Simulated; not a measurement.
# Grüneisen parameters and expansion of TiCo (Pm-3m), part 2 of 4

Aim: how the vibrations of TiCo shift with volume, and the expansion that follows. The starting cell is a computed one from a database.

DFT PBE, scalar-relativistic, plane waves, PAW.

So far. Step 2 (Probe on a coarse mesh): The start is under -1.9 GPa at this level and looks like a metal on this mesh.

**4. Tight relaxation**

The thresholds are tightened for a last relaxation ahead of the phonons, and where mesh or smearing change with them the cell follows.

The input, input.yaml:

```yaml
crystal:
  lattice:
    - [2.9855839457, 0.0, 0.0]
    - [0.0, 2.9855839457, 0.0]
    - [0.0, 0.0, 2.9855839457]
  atoms:
    - { symbol: Ti, position: [0.0, 0.0, 0.0] }
    - { symbol: Co, position: [0.5, 0.5, 0.5], spin: 1.09 }
kpoints:
  mp_grid: { grid: [16, 16, 16] }
hamiltonian:
  xc: pbe
scf:
  occupations: { method: gaussian, width: 0.15 }
  lower_state_search: "off"
output:
  forces: true
  stress: true
  eigenvalues: true
  populations: true
magnetization:
  spin_polarized: true
relax:
  adjacent_minimum: "off"
  f_tol: 0.001
  max_steps: 60
  cell: { stress_tol: 0.01 }
```

Command:

```
> dft run input.yaml --threads 8 --pin off --max-ram 16384MiB --backend cpu --events-out ev --progress --plain --runs-dir out
```

Numbers of over 12 decimals in the logs are rounded to 6 here.

What it wrote:

```text
[...]
Crystal: 2 atoms, lattice volume = 26.613 Å³
Basis set: ecut = 420 eV, 485 PW (Γ), exchange–correlation on 40×40×40 points (8 copies of the dense FFT grid, shifted against one another)
Bands: 20, of which v1, the nominal top of the filled ones, is band 15 counted from 1 (14 counted from 0)
Symmetry: 48 space group operations
[...]
cell:  # Å, volume = 26.6095 Å³
    - [2.985466, 0, 0]
    - [0, 2.985466, 0.0]
    - [0, 0.0, 2.985466]
  atoms:
    - { symbol: Ti, position: [0, 0, 0] }
    - { symbol: Co, position: [0.5, 0.5, 0.5] }
--- Löwdin populations: 2 sites ---
  site symbol       q [e]    m [muB]
     0     Ti     11.8304    -0.0499
     1     Co     16.8091     0.9620
  spilling = 0.012429 (of n_electrons = 29.000000)
[key lines of the parts left out:]
SCF converged after 10 iterations
Magnetization: 0.8700 μB (14.9350 up, 14.0650 down)
Free energy (F): -7626.633423 eV
Fermi energy:    16.657274 eV
P = ⅓ Tr σ = -0.0010 GPa (-0.010 kbar)
```

The job ended after 6.2 s (8 threads of Arm Neoverse V1, shared host; peak memory 0.49 GiB).

Little changed from the start: no atom moved by 0.005 Å and no cell edge by 0.1 %.

Numbers from this step:

```yaml
magnetization: 0.8700 μB
absolute_magnetization: 1.100 μB
site_moments: -0.03525, 0.9764 μB
pressure: -0.001010 GPa
volume_per_atom: 13.30 Å³/atom
```

The residual pressure is -0.0010 GPa, small enough for phonons.

**5. Phonons, V/V0 1**

The same q-mesh and k-mesh are kept at every volume, so that much of their error can cancel in the differences.

input.yaml, the sections that differ from step 4:

```yaml
crystal:
  lattice:
    - [2.9854662065, 0.0, 0.0]
    - [0.0, 2.9854662065, 0.0]
    - [0.0, 0.0, 2.9854662065]
  atoms:
    - { symbol: Ti, position: [0.0, 0.0, 0.0] }
    - { symbol: Co, position: [0.5, 0.5, 0.5], spin: 1.07 }
output:
  eigenvalues: true
  populations: true
phonons:
  method: dfpt
  qmesh: [4, 4, 4]
  temperatures: { t_max: 1000, t_step: 50 }
  qpath:
    path:
      - [[0.0, 0.0, 0.0], [0.0, 0.5, 0.0], [0.5, 0.5, 0.0], [0.0, 0.0, 0.0], [0.5, 0.5, 0.5], [0.0, 0.5, 0.0]]
      - [[0.5, 0.5, 0.5], [0.5, 0.5, 0.0]]
    npoints: 10
# kpoints, hamiltonian, scf, magnetization: as in step 4
# relax: removed
```

What it wrote:

```text
[...]
Crystal: 2 atoms, lattice volume = 26.609 Å³
Basis set: ecut = 420 eV, 485 PW (Γ), exchange–correlation on 40×40×40 points (8 copies of the dense FFT grid, shifted against one another)
Bands: 20, of which v1, the nominal top of the filled ones, is band 15 counted from 1 (14 counted from 0)
Symmetry: 48 space group operations
k-points: 165 of 4096
[...]
Starting moments: Σ|m| = 1.07 μB on 1 of 2 sites
[...]
SCF iter   1: F=—  HF=-7627.780348 eV  |F-HF|=—  |Δ(HF+E_count)|=         —  Δρ=1.43e-1 (↑6.49e-2 ↓1.43e-1)  dr2=1.21e1  dr2_m=6.73e-1  M=0.318 μB ∫|m|=0.455 μB  β_m=0.30  ethr=3.10e-3  ⟨swp⟩=4.0  Hψ=24164  notcnv=0
[...]
SCF iter  25: F=-7626.633423 eV  HF=-7626.633423 eV  |F-HF|=2.73e-12  |Δ(HF+E_count)|=  7.28e-12  Δρ=1.17e-7 (↑1.17e-7 ↓4.30e-8)  dr2=3.32e-12  dr2_m=8.53e-13  M=0.870 μB ∫|m|=1.095 μB  ethr=1.00e-12  ⟨swp⟩=4.9  Hψ=23724  notcnv=0
SCF 1 converged in 25 iterations: F = -7626.633423 eV  dr2 = 3.32e-12
[...]
SCF iter   7: F=-7626.633423 eV  HF=-7626.633423 eV  |F-HF|=9.09e-13  |Δ(HF+E_count)|=  6.37e-12  Δρ=4.04e-8 (↑2.08e-8 ↓4.04e-8)  dr2=9.47e-13  dr2_m=2.62e-14  M=0.870 μB ∫|m|=1.095 μB  ethr=1.00e-12  ⟨swp⟩=1.0  Hψ=14520  notcnv=0
SCF 2 converged in 7 iterations: F = -7626.633423 eV  dr2 = 9.47e-13
phonons: the bands overlap, so this run is a metal and interpolates without the dipole-dipole term. If the crystal is really an insulator or semiconductor, its LO-TO splitting is missing
NSCF: frozen V_eff on 165 k-points
WARN: eigensolver did not converge in 2 slots of this pass, the one above among them; of largest residual over every band (σ=↑ k=9): 1 band(s) unlocked (lowest unlocked band 19, counted from 0; max residual 8.86e-6 eV among the unlocked bands, 8.86e-6 eV over every band); of lowest unlocked band (σ=↑ k=9): band 19
[...]
DFPT response loops at q = (0, 0, 0) (fractional): preconditioner auto → Kerker (q_TF=auto, 2.768 Å⁻¹) (partly filled bands, converged f_vac=0.000); β = 1.00, the filter's whole step (`scf.mixing.beta` (0.30) is not read by the response loops under this deck's `scf.mixing.preconditioner`; to damp them name `kerker` or `kerker_dos`, under which they read `scf.mixing.beta`, and type it under 1.00, their step now; both keys bind the ground state too); Broyden in place of MSR1
[...]
SCF converged after 25 iterations
Magnetization: 0.8700 μB (14.9350 up, 14.0650 down)
Absolute magnetization: 1.0998 μB (∫|ρ↑−ρ↓|, with the PAW one-centre terms)
[...]
Per-site moments (μB) at R_I (Å): [(-0.035251, 1.066514), (0.976390, 1.066514)]
Free energy (F): -7626.633423 eV
[...]
Internal energy: -7626.615816 eV  (E = F + TS)
E sigma→0 (E₀):  -7626.624620 eV
Entropy (-TS):   -0.017607 eV (-8.803 meV/atom)
Fermi energy:    16.657274 eV
[...]
--- Band table (eV; the first three rows and the last of 330) ---
  k-point 0 ↑: bands = [... 11 lower, 14.7770, 14.7770, 14.7770, 17.1489, 17.1489, 19.3518, 19.3518, 19.3518, ... 1 higher]
  k-point 1 ↑: bands = [... 11 lower, 14.7710, 14.7710, 14.7893, 17.1155, 17.1628, 19.2442, 19.2442, 19.3365, ... 1 higher]
  k-point 2 ↑: bands = [... 11 lower, 14.7545, 14.7545, 14.8249, 17.0173, 17.1956, 18.9612, 18.9612, 19.2922, ... 1 higher]
  k-point 164 ↓: bands = [... 11 lower, 14.5483, 14.5483, 14.5483, 16.7374, 16.7374, 19.8084, 19.8084, 23.7952, ... 1 higher]
--- Phonons (Γ-DFPT): 2 representative perturbations + reference (Σ response iterations 6) ---
  ASR residual: 6.516e-5 → 0.000e0 eV/Å²; symmetrization residual: 6.529e-8 eV/Å²
  ASR residual per site (eV/Å²): 2.35e-5 6.52e-5
  Γ frequencies (cm⁻¹): 0.00 0.00 0.00 227.46 227.46 227.46
--- Phonons (arbitrary-q DFPT): 10 irreducible q on the 4×4×4 mesh ---
  q = [0.0000, 0.0000, 0.0000] (star 1, of the zone-centre solve; hermiticity 2.60e-8, symmetrization 5.98e-12): -0.00 -0.00 0.00 227.46 227.46 227.46
  q = [0.0000, 0.0000, 0.2500] (star 6, 4 solved perturbations in 4032 linear systems a pass and spin channel, the states on 1296 of 4096 k-point pairs; hermiticity 6.33e-7, symmetrization 4.70e-13): 86.65 86.65 141.35 213.20 213.20 254.64
[...]
q = [0.0000, 0.2500, -0.5000] (star 12, 6 solved perturbations on 1296 of 4096 k-point pairs; hermiticity 2.40e-7, symmetrization 1.23e-12): 148.38 153.08 162.52 165.87 233.74 303.85
[...]
sum rule: each row above includes the acoustic sum rule's correction from the zone centre's row sums; it moved no ω² by more than (0.55 cm⁻¹)²
  mesh force constants: q→R imaginary residual 1.38e-18; ASR residual 6.516e-5 → 0.000e0 eV/Å²; symmetrization residual 6.217e-15 eV/Å²
  interpolated dispersion: 62 rows × 6 modes
  density of states and harmonic sums: on the 24×24×24 q-mesh, interpolated from the force constants of a 4×4×4 supercell (no non-analytic term)
  largest difference from the sums on the solved wave vectors: F 1.28e-2 eV, S 1.68e-5 and C_V 4.20e-6 eV/K
  zero-point energy: 0.070747 eV/cell   skipped modes (ω ≤ 0): 3   left out of the sums: 3.62e-5 of the cell's modes: C_V's classical limit lies that fraction below 3 k_B per atom; for a crystal, a wire or a layer, F and S can be off by more, and a phonons.interpolated_qmesh denser along its periods is the remedy for the sampling
--- Löwdin populations: 2 sites ---
  site symbol       q [e]    m [muB]
     0     Ti     11.8304    -0.0499
     1     Co     16.8091     0.9620
  spilling = 0.012429 (of n_electrons = 29.000000)
```

It took 8.6 min on 8 threads; peak memory 6.3 GiB; 64 min of CPU time.

Numbers from this step:

| Item | Value |
| --- | --- |
| Γ frequencies | 0, 0, 0, 227.5, 227.5, 227.5 cm⁻¹ (negative: imaginary) |
| lowest frequency on the path | 0 cm⁻¹ |
| zero-point energy | 0.07075 eV/cell |
| point group | m-3m |
| highest frequency | 329.4 cm⁻¹ |
| Debye temperature from the second moment | 369 K |

No LO-TO term. The phonon branches at the labelled points (cm⁻¹):

| point | branch 1 | branch 2 | branch 3 | branch 4 | branch 5 | branch 6 |
| --- | --- | --- | --- | --- | --- | --- |
| Γ | 0 | 0 | 0 | 228 | 228 | 228 |
| halfway | 87 | 87 | 141 | 213 | 213 | 255 |
| X | 161 | 161 | 168 | 168 | 184 | 329 |
| halfway | 148 | 153 | 162 | 166 | 234 | 304 |
| M | 146 | 146 | 160 | 165 | 279 | 279 |
| halfway | 107 | 116 | 165 | 199 | 240 | 243 |
| Γ | 0 | 0 | 0 | 228 | 228 | 228 |
| halfway | 135 | 135 | 162 | 236 | 236 | 238 |
| R | 178 | 178 | 178 | 271 | 271 | 271 |
| halfway | 144 | 156 | 170 | 214 | 230 | 288 |
| X | 161 | 161 | 168 | 168 | 184 | 329 |
| jump to R | 178 | 178 | 178 | 271 | 271 | 271 |
| halfway | 163 | 163 | 169 | 212 | 275 | 275 |
| M | 146 | 146 | 160 | 165 | 279 | 279 |

The phonon branches as a text plot (rows in cm⁻¹):

```
    323 |      ****                                    ***
    309 |          *                                  *
    295 |     *     **                               *
    281 |             ****                        ***        ****
    268 |    *        *  **                 ******        ***
    254 |   *       **     **            ***     **
    240 |                    **         ***       **       *
    226 |***       *          **********           ***      *
    213 |   **    *           **    ***             * *      *
    199 |     *              *                       * *
    185 |      ***        ***                         * **    *
    172 |     ******   ***   *         *    ****************** **
    158 |    *  ************* *      ** ****      ********   ****
    144 |   *  *   ********                         ****       **
    130 |                 ***  *        *
    117 |     *            ***      *  *
    103 |    *               *
     89 |  **                 * *
     75 |                      *     **
     62 | *                    *   *
     48 |  *                    **  *
     34 |**                     *
     21 |*                       * *
      7 |                         *
         Γ      X      M          Γ            R        X|R     M
```

Tetrahedra on 24 24 24, mean over bins of 5 cm⁻¹. The phonon density of states by wavenumber; read off at these points:

wavenumber (cm⁻¹), phonon density of states (1/cm⁻¹/cell) and a bar:
```
        2     0.0000 
       18     0.0003 
       32     0.0009 
       48     0.0018 #
       68     0.0034 #
       82     0.0051 ##
       98     0.0076 ##
      112     0.0114 ####
      128     0.0192 ######
      142     0.0454 ###############
      158     0.0712 #######################
      162     0.0924 ##############################
      178     0.0194 ######
      192     0.0190 ######
      208     0.0274 #########
      222     0.0331 ###########
      238     0.0221 #######
      252     0.0206 #######
      268     0.0268 #########
      272     0.0339 ###########
      288     0.0141 #####
      302     0.0071 ##
      318     0.0036 #
      332     0.0000
```

Harmonic. Thermo, by row:

| T (K) | F_vib (meV/atom) | S (J/mol-atom/K) | C_V (J/mol-atom/K) |
| --- | --- | --- | --- |
| 0 | 35.37 | 0 | 0 |
| 50 | 35.18 | 1.556 | 4.551 |
| 100 | 32.84 | 7.867 | 14.03 |
| 150 | 26.99 | 14.6 | 18.88 |
| 200 | 17.88 | 20.38 | 21.21 |
| 250 | 6.02 | 25.26 | 22.44 |
| 300 | -8.18 | 29.42 | 23.16 |
| 350 | -24.38 | 33.03 | 23.61 |
| 400 | -42.34 | 36.2 | 23.92 |
| 450 | -61.84 | 39.03 | 24.13 |
| 500 | -82.74 | 41.58 | 24.28 |
| 550 | -104.9 | 43.9 | 24.39 |
| 600 | -128.2 | 46.03 | 24.48 |
| 650 | -152.6 | 47.99 | 24.55 |
| 700 | -177.9 | 49.81 | 24.6 |
| 750 | -204.2 | 51.51 | 24.64 |
| 800 | -231.3 | 53.1 | 24.68 |
| 850 | -259.2 | 54.6 | 24.71 |
| 900 | -287.9 | 56.01 | 24.73 |
| 950 | -317.2 | 57.35 | 24.75 |
| 1000 | -347.3 | 58.62 | 24.77 |

The modes has structure finer than the step of the table below, so its rows give means over 10 cm⁻¹, whole bins alone (the curve runs from -10 to 348 cm⁻¹). Peaks (cm⁻¹: height): Co 163.4: 0.0798; Ti 145.4: 0.0121, 222.0: 0.0266, 237.7: 0.0224, 273.8: 0.0325.

Phonopy on the run's constants, 19x19x19 mesh, Gaussian sigma 2.6 cm⁻¹. Modes against wavenumber; means over each step; values in 1/cm⁻¹/cell:

| wavenumber (cm⁻¹) | Co | Ti |
| --- | --- | --- |
| 0 | 1.9e-5 | 1.7e-5 |
| 10 | 2.0e-5 | 1.7e-5 |
| 20 | 2.5e-4 | 2.0e-4 |
| 30 | 3.6e-4 | 2.8e-4 |
| 40 | 8.9e-4 | 7.0e-4 |
| 50 | 1.0e-3 | 7.7e-4 |
| 60 | 0.00164 | 0.00122 |
| 70 | 0.00206 | 0.00150 |
| 80 | 0.00300 | 0.00209 |
| 90 | 0.00375 | 0.00257 |
| 100 | 0.00478 | 0.00298 |
| 110 | 0.00708 | 0.00430 |
| 120 | 0.00920 | 0.00492 |
| 130 | 0.0151 | 0.00721 |
| 140 | 0.0283 | 0.0113 |
| 150 | 0.0437 | 0.0109 |
| 160 | 0.0712 | 0.00869 |
| 170 | 0.0467 | 0.00794 |
| 180 | 0.00987 | 0.00883 |
| 190 | 0.00691 | 0.0111 |
| 200 | 0.00843 | 0.0143 |
| 210 | 0.00960 | 0.0192 |
| 220 | 0.00886 | 0.0224 |
| 230 | 0.00574 | 0.0178 |
| 240 | 0.00358 | 0.0188 |
| 250 | 0.00233 | 0.0184 |
| 260 | 0.00171 | 0.0200 |
| 270 | 0.00167 | 0.0279 |
| 280 | 0.00145 | 0.0244 |
| 290 | 5.0e-4 | 0.0122 |
| 300 | 2.1e-4 | 0.00803 |
| 310 | 7.9e-5 | 0.00506 |
| 320 | 2.6e-5 | 0.00309 |
| 330 | 1.7e-6 | 7.0e-4 |
| 340 | 0 | 9.0e-7 |

No LO-TO term. The modes at Γ (shares of kinetic energy by element, %):

| mode | frequency (cm⁻¹) | symmetry | Ti % | Co % |
| --- | --- | --- | --- | --- |
| 1 | 0.0 | T1u | 45 | 55 |
| 2 | 0.0 | T1u | 45 | 55 |
| 3 | 0.0 | T1u | 45 | 55 |
| 4 | 227.5 | T1u | 55 | 45 |
| 5 | 227.5 | T1u | 55 | 45 |
| 6 | 227.5 | T1u | 55 | 45 |

Displacements in mode 5 (227.5 cm⁻¹), the largest set to 1:
```
Ti1  0.29  1.00  0.10
Co2 -0.24 -0.81 -0.08
```

No mode is imaginary beyond numerical noise at the solved wavevectors.

**6. Single point at a scaled cell, V/V0 1.015**

Symmetry fixes every atom, so a single point at the scaled cell gives the energy and pressure of this member.

The cell differs from the one that the last finished run ended in (a 2.985 → 3.000 Å, b 2.985 → 3.000 Å, c 2.985 → 3.000 Å).

input.yaml, the sections that differ from step 5:

```yaml
crystal:
  lattice:
    - [3.0003195167, 0.0, 0.0]
    - [0.0, 3.0003195167, 0.0]
    - [0.0, 0.0, 3.0003195167]
  atoms:
    - { symbol: Ti, position: [0.0, 0.0, 0.0] }
    - { symbol: Co, position: [0.5, 0.5, 0.5], spin: 1.07 }
output:
  forces: true
  stress: true
  eigenvalues: true
  populations: true
# kpoints, hamiltonian, scf, magnetization: as in step 5
# phonons: removed
```

What it wrote:

```text
[...]
Crystal: 2 atoms, lattice volume = 27.009 Å³
Basis set: ecut = 420 eV, 515 PW (Γ), exchange–correlation on 48×48×48 points (8 copies of the dense FFT grid, shifted against one another)
Bands: 20, of which v1, the nominal top of the filled ones, is band 15 counted from 1 (14 counted from 0)
Symmetry: 48 space group operations
[...]
k-points: 165 of 4096
[...]
Starting moments: Σ|m| = 1.07 μB on 1 of 2 sites
[...]
SCF iter   1: F=—  HF=-7627.814556 eV  |F-HF|=—  |Δ(HF+E_count)|=         —  Δρ=1.45e-1 (↑6.60e-2 ↓1.45e-1)  dr2=1.27e1  dr2_m=6.83e-1  M=0.313 μB ∫|m|=0.452 μB  β_m=0.30  ethr=3.10e-3  ⟨swp⟩=4.0  Hψ=24067  notcnv=0
[...]
SCF iter  23: F=-7626.630387 eV  HF=-7626.630387 eV  |F-HF|=1.75e-9  |Δ(HF+E_count)|=  3.17e-10  Δρ=2.71e-6 (↑2.71e-6 ↓1.27e-6)  dr2=2.26e-9  dr2_m=4.44e-10  M=0.879 μB ∫|m|=1.136 μB  ethr=8.12e-11  ⟨swp⟩=2.0  Hψ=19163  notcnv=0
SCF 1 converged in 23 iterations: F = -7626.630387 eV  dr2 = 2.26e-9
[...]
SCF converged after 23 iterations
an eigenvalue changed by more than its tolerance at an iteration that met the thresholds in force, so the SCF went on 1 time: the last check found none over its tolerance
Magnetization: 0.8791 μB (14.9395 up, 14.0605 down)
Absolute magnetization: 1.1385 μB (∫|ρ↑−ρ↓|, with the PAW one-centre terms)
[...]
Per-site moments (μB) at R_I (Å): [(-0.046151, 1.071821), (1.002641, 1.071821)]
Free energy (F): -7626.630387 eV
[...]
Internal energy: -7626.613376 eV  (E = F + TS)
E sigma→0 (E₀):  -7626.621882 eV
Entropy (-TS):   -0.017011 eV (-8.506 meV/atom)
Fermi energy:    16.362965 eV
[...]
--- Stress (GPa, compression-positive) ---
       -2.399304       0.000000       0.000000
        0.000000      -2.399304       0.000000
        0.000000       0.000000      -2.399304
  P = ⅓ Tr σ = -2.3993 GPa (-23.993 kbar)
--- Band table (eV; the first three rows and the last of 330) ---
  k-point 0 ↑: bands = [... 11 lower, 14.5002, 14.5002, 14.5002, 16.8431, 16.8431, 19.0109, 19.0109, 19.0109, ... 1 higher]
  k-point 1 ↑: bands = [... 11 lower, 14.4942, 14.4942, 14.5122, 16.8109, 16.8565, 18.9060, 18.9060, 18.9960, ... 1 higher]
  k-point 2 ↑: bands = [... 11 lower, 14.4779, 14.4779, 14.5468, 16.7163, 16.8877, 18.6298, 18.6298, 18.9532, ... 1 higher]
  k-point 164 ↓: bands = [... 11 lower, 14.2955, 14.2955, 14.2955, 16.4684, 16.4684, 19.4509, 19.4509, 23.3842, ... 1 higher]
--- Löwdin populations: 2 sites ---
  site symbol       q [e]    m [muB]
     0     Ti     11.8260    -0.0652
     1     Co     16.8090     0.9888
  spilling = 0.012584 (of n_electrons = 29.000000)
```

Wall time 3.8 s (8 threads); peak memory 0.48 GiB; 27 s of CPU time.

This step gave:

```
magnetization          : 0.8791 μB
absolute magnetization : 1.138 μB
site moments           : -0.04615, 1.003 μB
pressure               : -2.399 GPa
volume per atom        : 13.50 Å³/atom
```

The cell carries a net spin moment of 0.88 μB and an absolute one of 1.14 μB.

**7. Lattice dynamics at this volume, V/V0 1.015**

The same q-mesh and k-mesh are kept at every volume, so that much of their error can cancel in the differences.

input.yaml, the sections that differ from step 6:

```yaml
crystal:
  lattice:
    - [3.0003195167, 0.0, 0.0]
    - [0.0, 3.0003195167, 0.0]
    - [0.0, 0.0, 3.0003195167]
  atoms:
    - { symbol: Ti, position: [0.0, 0.0, 0.0] }
    - { symbol: Co, position: [0.5, 0.5, 0.5], spin: 1.1 }
output:
  eigenvalues: true
  populations: true
phonons:
  method: dfpt
  qmesh: [4, 4, 4]
  temperatures: { t_max: 1000, t_step: 50 }
  qpath:
    path:
      - [[0.0, 0.0, 0.0], [0.0, 0.5, 0.0], [0.5, 0.5, 0.0], [0.0, 0.0, 0.0], [0.5, 0.5, 0.5], [0.0, 0.5, 0.0]]
      - [[0.5, 0.5, 0.5], [0.5, 0.5, 0.0]]
    npoints: 10
# kpoints, hamiltonian, scf, magnetization: as in step 6
```

What it wrote:

```text
[...]
Crystal: 2 atoms, lattice volume = 27.009 Å³
Basis set: ecut = 420 eV, 515 PW (Γ), exchange–correlation on 48×48×48 points (8 copies of the dense FFT grid, shifted against one another)
Bands: 20, of which v1, the nominal top of the filled ones, is band 15 counted from 1 (14 counted from 0)
Symmetry: 48 space group operations
k-points: 165 of 4096
[...]
ASR residual per site (eV/Å²): 9.57e-6 4.26e-5
  Γ frequencies (cm⁻¹): 0.00 0.00 0.00 220.92 220.92 220.92
--- Phonons (arbitrary-q DFPT): 10 irreducible q on the 4×4×4 mesh ---
[...]
interpolated dispersion: 62 rows × 6 modes
[...]
--- Löwdin populations: 2 sites ---
  site symbol       q [e]    m [muB]
     0     Ti     11.8260    -0.0653
     1     Co     16.8091     0.9888
  spilling = 0.012584 (of n_electrons = 29.000000)
[key lines of the parts left out:]
SCF converged after 26 iterations
Magnetization: 0.8791 μB (14.9395 up, 14.0605 down)
Free energy (F): -7626.630387 eV
Fermi energy:    16.362964 eV
```

Wall time 10 min (8 threads); peak memory 6.4 GiB; 78 min of CPU time.

No mode is imaginary beyond numerical noise at the solved wavevectors. The highest zone-centre mode (no LO–TO term) moved by -2.9 % for a volume change of +1.5 %.

[end of part 2 of 4]

[Logs are printed without paths, hosts, clocks, repeated set-up lines and the standing remarks that a program may print on its own settings, such as how far it seeks lower states.]

[Hosts, paths, dates, database ids (printed as entryN), source tags and the programs' standing remarks are cut or masked in the printed files.]

[A step with changed settings may run another functional than the one named; its input shows which.]

[Pressures of single members of a volume series are the stress at the run's cutoff; with an incomplete basis they can lie off −dE/dV of the same runs, and they are not shown converged.]
